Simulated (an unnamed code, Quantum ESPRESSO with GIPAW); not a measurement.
# 17O and 89Y NMR of substituted SrHfO3, part 2 of 2

The unnamed code and Quantum ESPRESSO with GIPAW; PBE.

So far. Step 2 (Field gradients): Electrostatic potential energy in the ac plane at fractional y = 0.494, with atoms of Hf and Sr and O within 0.2 Å of it. With pseudopotentials it is smooth inside the atoms' cores, unlike the true potential.

### 3. The SCF step for GIPAW

Level of this step: DFT, PBE, plane-wave PAW (pslibrary 1.0.0 recipes), scalar-relativistic, ground state (Quantum ESPRESSO with GIPAW).

gipaw.x reads the ground state of pw.x, so the SCF is repeated there with files that carry the core reconstruction and a tight threshold.

A patched development version of Quantum ESPRESSO. The PAW files were made with ld1.x from the pslibrary 1.0.0 recipes, with GIPAW reconstruction switched on.

File run_scf.py:

```
from ase import Atoms
from ase.calculators.espresso import Espresso, EspressoProfile

atoms = Atoms(
    ['Hf', 'Hf', 'Y', 'Y', 'Sr', 'Sr', 'Sr', 'Sr', 'O', 'O', 'O', 'O', 'O', 'O', 'O', 'O', 'O', 'O', 'O'],
    cell=[
        [6.10712136, -0.11174741, 0.00014205],
        [-0.11174741, 5.93636008, -0.00003642],
        [0.00020499, -0.00005256, 8.28012812],
    ],
    scaled_positions=[
        [0.51898949, 0.49411324, 0.49903329],
        [0.52929412, 0.51778184, 0.99902872],
        [0.95413885, 1.04264999, 0.99903955],
        [0.98845416, -0.02240603, 0.49903343],
        [1.05331875, 0.50332200, 0.26985260],
        [0.45200694, 0.00392926, 0.73146325],
        [0.45196574, 0.00399492, 0.26658743],
        [0.05331196, 0.50332216, 0.72822821],
        [1.04877109, 0.92177093, 0.22996767],
        [0.48483712, 0.52022647, 0.75110526],
        [0.04881374, 0.92184910, 0.76810213],
        [0.48503750, 0.52022159, 0.24697223],
        [0.31362006, 0.76695232, 0.49901489],
        [0.81208472, 0.37387715, -0.00104873],
        [0.22594687, 0.27585101, 0.49900127],
        [0.60484937, 0.85958321, -0.00097293],
        [0.25898161, 0.29491600, -0.00088385],
        [0.82254647, 0.64351508, 0.49908098],
        [0.68587342, 0.17859275, 0.49904559],
    ],
    pbc=True,
)
atoms.calc = Espresso(
    profile=EspressoProfile(command='mpirun -np 4 pw.x -nk 2', pseudo_dir='./'),
    pseudopotentials={
        'Hf': 'Hf.pbe-spn-kjpaw_psl.1.0.0-gipaw.UPF',
        'Y': 'Y.pbe-spn-kjpaw_psl.1.0.0-gipaw.UPF',
        'Sr': 'Sr.pbe-spn-kjpaw_psl.1.0.0-gipaw.UPF',
        'O': 'O.pbe-n-kjpaw_psl.1.0.0-gipaw.UPF',
    },
    input_data={
        'control': {'calculation': 'scf', 'prefix': 'x', 'outdir': './tmp/'},
        'system': {'ecutwfc': 50, 'ecutrho': 330, 'nbnd': 76, 'nosym': True},
        'electrons': {'conv_thr': 1.0e-09, 'mixing_beta': 0.7, 'electron_maxstep': 100},
    },
    kpts=(2, 2, 2),
    koffset=(1, 1, 1),
)
print('energy', atoms.get_potential_energy(), 'eV')
```

On the command line:

```sh
$ python run_scf.py
```

Log:

```text
Warning: card &CELL ignored
Warning: card &FCP ignored
Warning: card &RISM ignored

     bravais-lattice index     =            0
     lattice parameter (alat)  =      11.5427  a.u.
     unit-cell volume          =    2025.0737 (a.u.)^3
     number of atoms/cell      =           19
     number of atomic types    =            4
     number of electrons       =       152.00
     number of Kohn-Sham states=           76
     kinetic-energy cutoff     =      50.0000  Ry
     charge density cutoff     =     330.0000  Ry
     scf convergence threshold =      1.0E-09
     mixing beta               =       0.7000
     number of iterations used =            8  plain     mixing
     Exchange-correlation= SLA-PW-PBX-PBC
                           (   1   4   3   4   0   0   0)
[...]
Hf               12.00   178.49000     Hf( 1.00)
     Y                11.00    88.90584     Y ( 1.00)
     Sr               10.00    87.62000     Sr( 1.00)
     O                 6.00    15.99900     O ( 1.00)

     No symmetry found
[...]
number of k points=     4
[...]
Dense  grid:   205103 G-vectors     FFT dimensions: (  72,  72,  96)

     Smooth grid:    96641 G-vectors     FFT dimensions: (  54,  54,  72)

     Check: negative core charge=   -0.000003

     Initial potential from superposition of free atoms

     starting charge     151.9576, renormalised to     152.0000
     Starting wfcs are  122 randomized atomic wfcs

     Self-consistent Calculation

     iteration #  1     ecut=    50.00 Ry     beta= 0.70
     Davidson diagonalization with overlap
     ethr =  1.00E-02,  avg # of iterations =  1.0

     total energy              =   -3455.12163469 Ry
     estimated scf accuracy    <       7.83506806 Ry

     iteration #  2     ecut=    50.00 Ry     beta= 0.70
     Davidson diagonalization with overlap
     ethr =  5.15E-03,  avg # of iterations =  6.0

     total energy              =   -3457.78244185 Ry
     estimated scf accuracy    <      14.68232799 Ry

     iteration #  3     ecut=    50.00 Ry     beta= 0.70
     Davidson diagonalization with overlap
     ethr =  5.15E-03,  avg # of iterations =  2.0

     total energy              =   -3457.46174553 Ry
     estimated scf accuracy    <       2.89265941 Ry

     iteration #  4     ecut=    50.00 Ry     beta= 0.70
     Davidson diagonalization with overlap
     ethr =  1.90E-03,  avg # of iterations =  6.0

     total energy              =   -3460.03714425 Ry
     estimated scf accuracy    <       2.60961865 Ry

     iteration #  5     ecut=    50.00 Ry     beta= 0.70
     Davidson diagonalization with overlap
     ethr =  1.72E-03,  avg # of iterations =  1.0

     total energy              =   -3459.77036858 Ry
     estimated scf accuracy    <       1.31029999 Ry

     iteration #  6     ecut=    50.00 Ry     beta= 0.70
     Davidson diagonalization with overlap
     ethr =  8.62E-04,  avg # of iterations =  2.0

     total energy              =   -3459.83017913 Ry
     estimated scf accuracy    <       0.44494967 Ry

[...]
total energy              =   -3459.86819978 Ry
[...]
iteration # 34     ecut=    50.00 Ry     beta= 0.70
     Davidson diagonalization with overlap
     ethr =  5.38E-11,  avg # of iterations =  1.0

     total energy              =   -3459.86819977 Ry
     estimated scf accuracy    <       0.00000005 Ry

     iteration # 35     ecut=    50.00 Ry     beta= 0.70
     Davidson diagonalization with overlap
     ethr =  3.00E-11,  avg # of iterations =  2.0

     total energy              =   -3459.86819976 Ry
     estimated scf accuracy    <       0.00000002 Ry

     iteration # 36     ecut=    50.00 Ry     beta= 0.70
     Davidson diagonalization with overlap
     ethr =  1.06E-11,  avg # of iterations =  5.0

     End of self-consistent calculation
     [one-electron energies left out]

!    total energy              =   -3459.86819977 Ry
     total all-electron energy =   -100950.391285 Ry
     estimated scf accuracy    <          7.4E-10 Ry

     The total energy is the sum of the following terms:
     one-electron contribution =    -255.56379519 Ry
     hartree contribution      =     216.14625962 Ry
     xc contribution           =    -275.48413558 Ry
     ewald contribution        =    -722.56982893 Ry
     one-center paw contrib.   =   -2422.39669969 Ry

     convergence has been achieved in  36 iterations
[...]
JOB DONE.
```

### 4. Shieldings

A weak, long-wave magnetic field induces currents, and the field that they make at each nucleus is its shielding.

File nmr.in:

```
&inputgipaw
  job = 'nmr'
  prefix = 'x'
  tmp_dir = './tmp/'
  restart_mode = 'from_scratch'
  verbosity = 'low'
  q_gipaw = 0.01
  spline_ps = .true.
  conv_threshold = 1.0d-12
  use_nmr_macroscopic_shape = .false.
  pawproj(1) = .true.
  pawproj(2) = .true.
  pawproj(3) = .true.
  pawproj(4) = .true.
/
```

On the command line:

```sh
$ mpirun -np 4 gipaw.x -in nmr.in > nmr.out
```

Log:

```text
[banner, memory and clock lines left out]
[a note of our patched build left out]

     Parallelizing q-star over 1 images

     IMPORTANT: XC functional enforced from input :
     Exchange-correlation= PBE
                           (   1   4   3   4   0   0   0)
     Any further DFT definition will be discarded
     Please, verify this is what you really want

     Check: negative core charge=   -0.000003
[...]
projs nearly linearly dependent: l=0  n1,n2= 1, 2  s=  0.99147778
[...]
projs nearly linearly dependent: l=0  n1,n2= 1, 2  s=  0.99281436
[...]
projs nearly linearly dependent: l=0  n1,n2= 1, 2  s=  0.99266918
[...]
alpha_pv=    119.8757 eV

     spline_ps is .false., expect some extrapolation errors

     q-space interpolation up to    60.00 Rydberg

     GIPAW job: nmr
     NMR macroscopic correction: no
[...]
Computing the magnetic susceptibility     isolve=0    ethr=  0.1000E-11
     Starting from scratch
     k-point #    1 of     4      pool #  1
[...]
End of magnetic susceptibility calculation

     f-sum rule (1st term):
          -160.4210          0.0243          0.0000
             0.0246       -160.3108         -0.0000
             0.0000         -0.0000       -160.5735

     f-sum rule (2nd term):
            -2.4458         -0.0063         -0.0000
            -0.0063         -2.4415          0.0000
            -0.0000          0.0000         -2.4624

     f-sum rule (should be  -163.0590):
          -162.8668          0.0180          0.0000
             0.0183       -162.7524         -0.0000
             0.0000         -0.0000       -163.0359

[... susceptibilities left out ...]
     Contributions to the NMR chemical shifts: -------------------------------

     Macroscopic shape contribution in ppm:                    0.00
             0.0000          0.0000          0.0000
             0.0000          0.0000          0.0000
             0.0000          0.0000          0.0000

     Core contribution in ppm:

     Atom  1  Hf  pos: (  0.509880  0.470718  0.676493)  core sigma:        8993.60
     Atom  2  Hf  pos: (  0.519766  0.493528  1.354281)  core sigma:        8993.60
     Atom  3  Y   pos: (  0.934938  0.995862  1.354302)  core sigma:        3554.39
     Atom  4  Y   pos: (  0.988715 -0.039864  0.676507)  core sigma:        3554.39
     Atom  5  Sr  pos: (  1.043943  0.469894  0.365831)  core sigma:        3441.03
     Atom  6  Sr  pos: (  0.451884 -0.004457  0.991574)  core sigma:        3441.03
     Atom  7  Sr  pos: (  0.451826 -0.004388  0.361393)  core sigma:        3441.03
     Atom  8  Sr  pos: (  0.044119  0.488185  0.987176)  core sigma:        3441.03
     Atom  9  O   pos: (  1.031740  0.876658  0.311760)  core sigma:         271.07
     Atom 10  O   pos: (  0.475264  0.496719  1.018198)  core sigma:         271.07
     Atom 11  O   pos: (  0.031966  0.895024  1.041226)  core sigma:         271.07
     Atom 12  O   pos: (  0.475447  0.496715  0.334801)  core sigma:         271.07
     Atom 13  O   pos: (  0.299553  0.739641  0.676461)  core sigma:         271.07
[...]
Atom 19  O   pos: (  0.682508  0.161018  0.676515)  core sigma:         271.07

     Bare contribution in ppm:

     Atom  1  Hf  pos: (  0.509880  0.470718  0.676493)  bare sigma:          13.71
[...]
Atom  2  Hf  pos: (  0.519766  0.493528  1.354281)  bare sigma:           3.82
[...]
Atom  3  Y   pos: (  0.934938  0.995862  1.354302)  bare sigma:          39.93
[...]
Atom  4  Y   pos: (  0.988715 -0.039864  0.676507)  bare sigma:          47.97
[...]
Atom  5  Sr  pos: (  1.043943  0.469894  0.365831)  bare sigma:          99.22
[...]
Atom  6  Sr  pos: (  0.451884 -0.004457  0.991574)  bare sigma:          98.82
[...]
Atom  6  Sr  pos: (  0.451884 -0.004457  0.991574)  para_lq sigma:         799.61
[...]
Atom  7  Sr  pos: (  0.451826 -0.004388  0.361393)  para_lq sigma:         799.61
[...]
Atom  8  Sr  pos: (  0.044119  0.488185  0.987176)  para_lq sigma:         800.02
[...]
Atom  9  O   pos: (  1.031740  0.876658  0.311760)  para_lq sigma:        -216.99
[...]
Atom 10  O   pos: (  0.475264  0.496719  1.018198)  para_lq sigma:        -211.87
[...]
Atom 11  O   pos: (  0.031966  0.895024  1.041226)  para_lq sigma:        -216.99
[...]
Atom 12  O   pos: (  0.475447  0.496715  0.334801)  para_lq sigma:        -211.88
[...]
Atom 13  O   pos: (  0.299553  0.739641  0.676461)  para_lq sigma:        -211.58
[...]
Atom 19  O   pos: (  0.682508  0.161018  0.676515)  para_lq sigma:        -215.16
[...]
Total NMR chemical shifts in ppm: ---------------------------------------
     (adopting the Simpson convention for anisotropy and asymmetry)-----------

     Atom  1  Hf  pos: (  0.509880  0.470718  0.676493)  Total sigma:        4593.02
[...]
Hf      1    anisotropy:   -270.97    eta:    0.6013
[...]
Atom  2  Hf  pos: (  0.519766  0.493528  1.354281)  Total sigma:        4279.00
[...]
Hf      2    anisotropy:   -836.06    eta:    0.4706
[...]
Atom  3  Y   pos: (  0.934938  0.995862  1.354302)  Total sigma:        2160.47
[...]
Y       3    anisotropy:   -548.08    eta:    0.9501
[...]
Atom  4  Y   pos: (  0.988715 -0.039864  0.676507)  Total sigma:        2239.28
[...]
Y       4    anisotropy:    -63.64    eta:    0.7707
[...]
Atom  5  Sr  pos: (  1.043943  0.469894  0.365831)  Total sigma:        2850.50
[...]
Sr      5    anisotropy:   -134.00    eta:    0.4596
[...]
Atom  6  Sr  pos: (  0.451884 -0.004457  0.991574)  Total sigma:        2838.18
[...]
Sr      6    anisotropy:   -243.80    eta:    0.2044
[...]
Atom  7  Sr  pos: (  0.451826 -0.004388  0.361393)  Total sigma:        2838.17
[...]
Sr      7    anisotropy:   -243.61    eta:    0.2044
[...]
Atom  8  Sr  pos: (  0.044119  0.488185  0.987176)  Total sigma:        2850.40
[...]
Sr      8    anisotropy:   -133.47    eta:    0.4545
[...]
Atom  9  O   pos: (  1.031740  0.876658  0.311760)  Total sigma:        -159.51
[...]
O       9    anisotropy:    275.07    eta:    0.1675
[...]
Atom 10  O   pos: (  0.475264  0.496719  1.018198)  Total sigma:         -81.02
[...]
O      10    anisotropy:    229.23    eta:    0.1074
[...]
Atom 11  O   pos: (  0.031966  0.895024  1.041226)  Total sigma:        -159.49
[...]
O      11    anisotropy:    275.20    eta:    0.1659
[...]
Atom 12  O   pos: (  0.475447  0.496715  0.334801)  Total sigma:         -80.98
[...]
O      12    anisotropy:    229.50    eta:    0.1072
[...]
Atom 13  O   pos: (  0.299553  0.739641  0.676461)  Total sigma:         -67.40
[...]
O      13    anisotropy:    174.36    eta:    0.6018
[...]
Atom 14  O   pos: (  0.805109  0.348505 -0.001405)  Total sigma:        -105.64
[...]
O      14    anisotropy:    316.16    eta:    0.1376
[...]
Atom 15  O   pos: (  0.220879  0.263955  0.676444)  Total sigma:         -77.09
[...]
O      15    anisotropy:    168.28    eta:    0.5934
[...]
Atom 16  O   pos: (  0.589022  0.824343 -0.001310)  Total sigma:        -109.20
[...]
O      16    anisotropy:    176.92    eta:    0.2671
[...]
Atom 17  O   pos: (  0.253543  0.281884 -0.001194)  Total sigma:        -108.94
[...]
O      17    anisotropy:    257.00    eta:    0.6349
[...]
Atom 18  O   pos: (  0.810653  0.610364  0.676564)  Total sigma:        -137.51
[...]
O      18    anisotropy:    288.40    eta:    0.1617
[...]
Atom 19  O   pos: (  0.682508  0.161018  0.676515)  Total sigma:        -108.39
[...]
O      19    anisotropy:    213.95    eta:    0.8176
[...]
```

This build of gipaw.x prints that it isn't audited and that its numbers are no references by themselves.

The f-sum rule, a check on cutoff and mesh, is missed by at most 0.31 electrons on its diagonal, or 0.02 an atom.

A miss over 0.008 electrons an atom is taken as too large, so these shieldings are not used. Thin k sampling, cutoff and PAW data all enter the sum rule, and none was varied here.

### 5. Sites, surroundings and quadrupolar couplings

The field gradients don't hang on that run, so they can still be read by class. Neighbours count within bond cut-offs, each next neighbour once. C_Q is for 17O, 87Sr and 177Hf.

| atom | surroundings | further | mean bond (Å) | C_Q (MHz) | η_Q |
| --- | --- | --- | --- | --- | --- |
| Hf1 | Hf[6] | nearest cations 2 Hf, 8 Sr, 2 Y | 2.109 | -979.6 | 0.20 |
| Hf2 | Hf[5] | nearest cations 2 Hf, 8 Sr, 3 Y | 2.048 | 2190.9 | 0.43 |
| Y3 | Y[5] | nearest cations 3 Hf, 8 Sr, 2 Y | 2.229 | - | - |
| Y4 | Y[6] | nearest cations 2 Hf, 8 Sr, 2 Y | 2.272 | - | - |
| Sr5 (×2) | Sr[7] | nearest cations 4 Hf, 3 Sr, 4 Y | 2.685 | 39.8 | 0.48 |
| Sr6 (×2) | Sr[8] | nearest cations 4 Hf, 3 Sr, 4 Y | 2.763 | -47.3 | 0.82 |
| O9 (×2) | O bound to Sr2Y2 | - | 2.358 | -1.40 | 0.81 |
| O10 (×2) | O bound to Hf2Sr3 | - | 2.555 | -1.13 | 0.12 |
| O13 | O bound to HfSr4Y | - | 2.548 | 0.89 | 0.84 |
| O14 | O bound to HfSr2Y | - | 2.422 | 0.52 | 0.36 |
| O15 | O bound to HfSr4Y | - | 2.560 | 0.78 | 0.89 |
| O16 | O bound to HfSr2Y | - | 2.388 | -1.28 | 0.28 |
| O17 | O bound to HfSr4Y | - | 2.719 | -1.32 | 0.32 |
| O18 | O bound to HfSr2Y | - | 2.317 | 0.79 | 0.13 |
| O19 | O bound to HfSr2Y | - | 2.396 | -1.52 | 0.51 |

### 6. Summary of results

```json
{"17O, O bound to Sr2Y2": "2 atoms, mean P_Q 1.54 MHz", "17O, O bound to HfSr2Y": "4 atoms, mean P_Q 1.05 MHz", "17O, O bound to HfSr4Y": "3 atoms, mean P_Q 1.07 MHz", "17O, O bound to Hf2Sr3": "2 atoms, mean P_Q 1.13 MHz", "87Sr, Sr with 8 neighbours": "2 atoms, mean P_Q 52.29 MHz", "87Sr, Sr with 7 neighbours": "2 atoms, mean P_Q 41.24 MHz", "177Hf, Hf with 5 neighbours": "1 atom, mean P_Q 2256.48 MHz", "177Hf, Hf with 6 neighbours": "1 atom, mean P_Q 986.40 MHz"}
```

What this shows: The shieldings were not obtained, since the f-sum rule is missed by 0.31 electrons; the structure and its quadrupolar couplings stand. The cell grew by 10.7 % in volume. This is a single arrangement with periodic repeats, not an average over the disorder. In tests on four oxide crystals this set-up gave field gradients 4 to 9 % above those of a second PAW code at oxygen, and 6 % below at Al in corundum.

[Banner, clock, file and message-heading lines were taken out of the pw.x and gipaw.x logs.]

[Logs are printed without paths, hosts, clocks, repeated set-up lines and the standing remarks that a program may print on its own settings, such as how far it seeks lower states.]

[Hosts, paths, dates, database ids (printed as entryN), source tags and the programs' standing remarks are cut or masked in the printed files.]

[Where a shifted k mesh is named, it is that of the shielding runs; field gradients and relaxations by the unnamed code can have run on the unshifted mesh.]

[This study's Quantum ESPRESSO runs used a patched development version (8.0dev).]
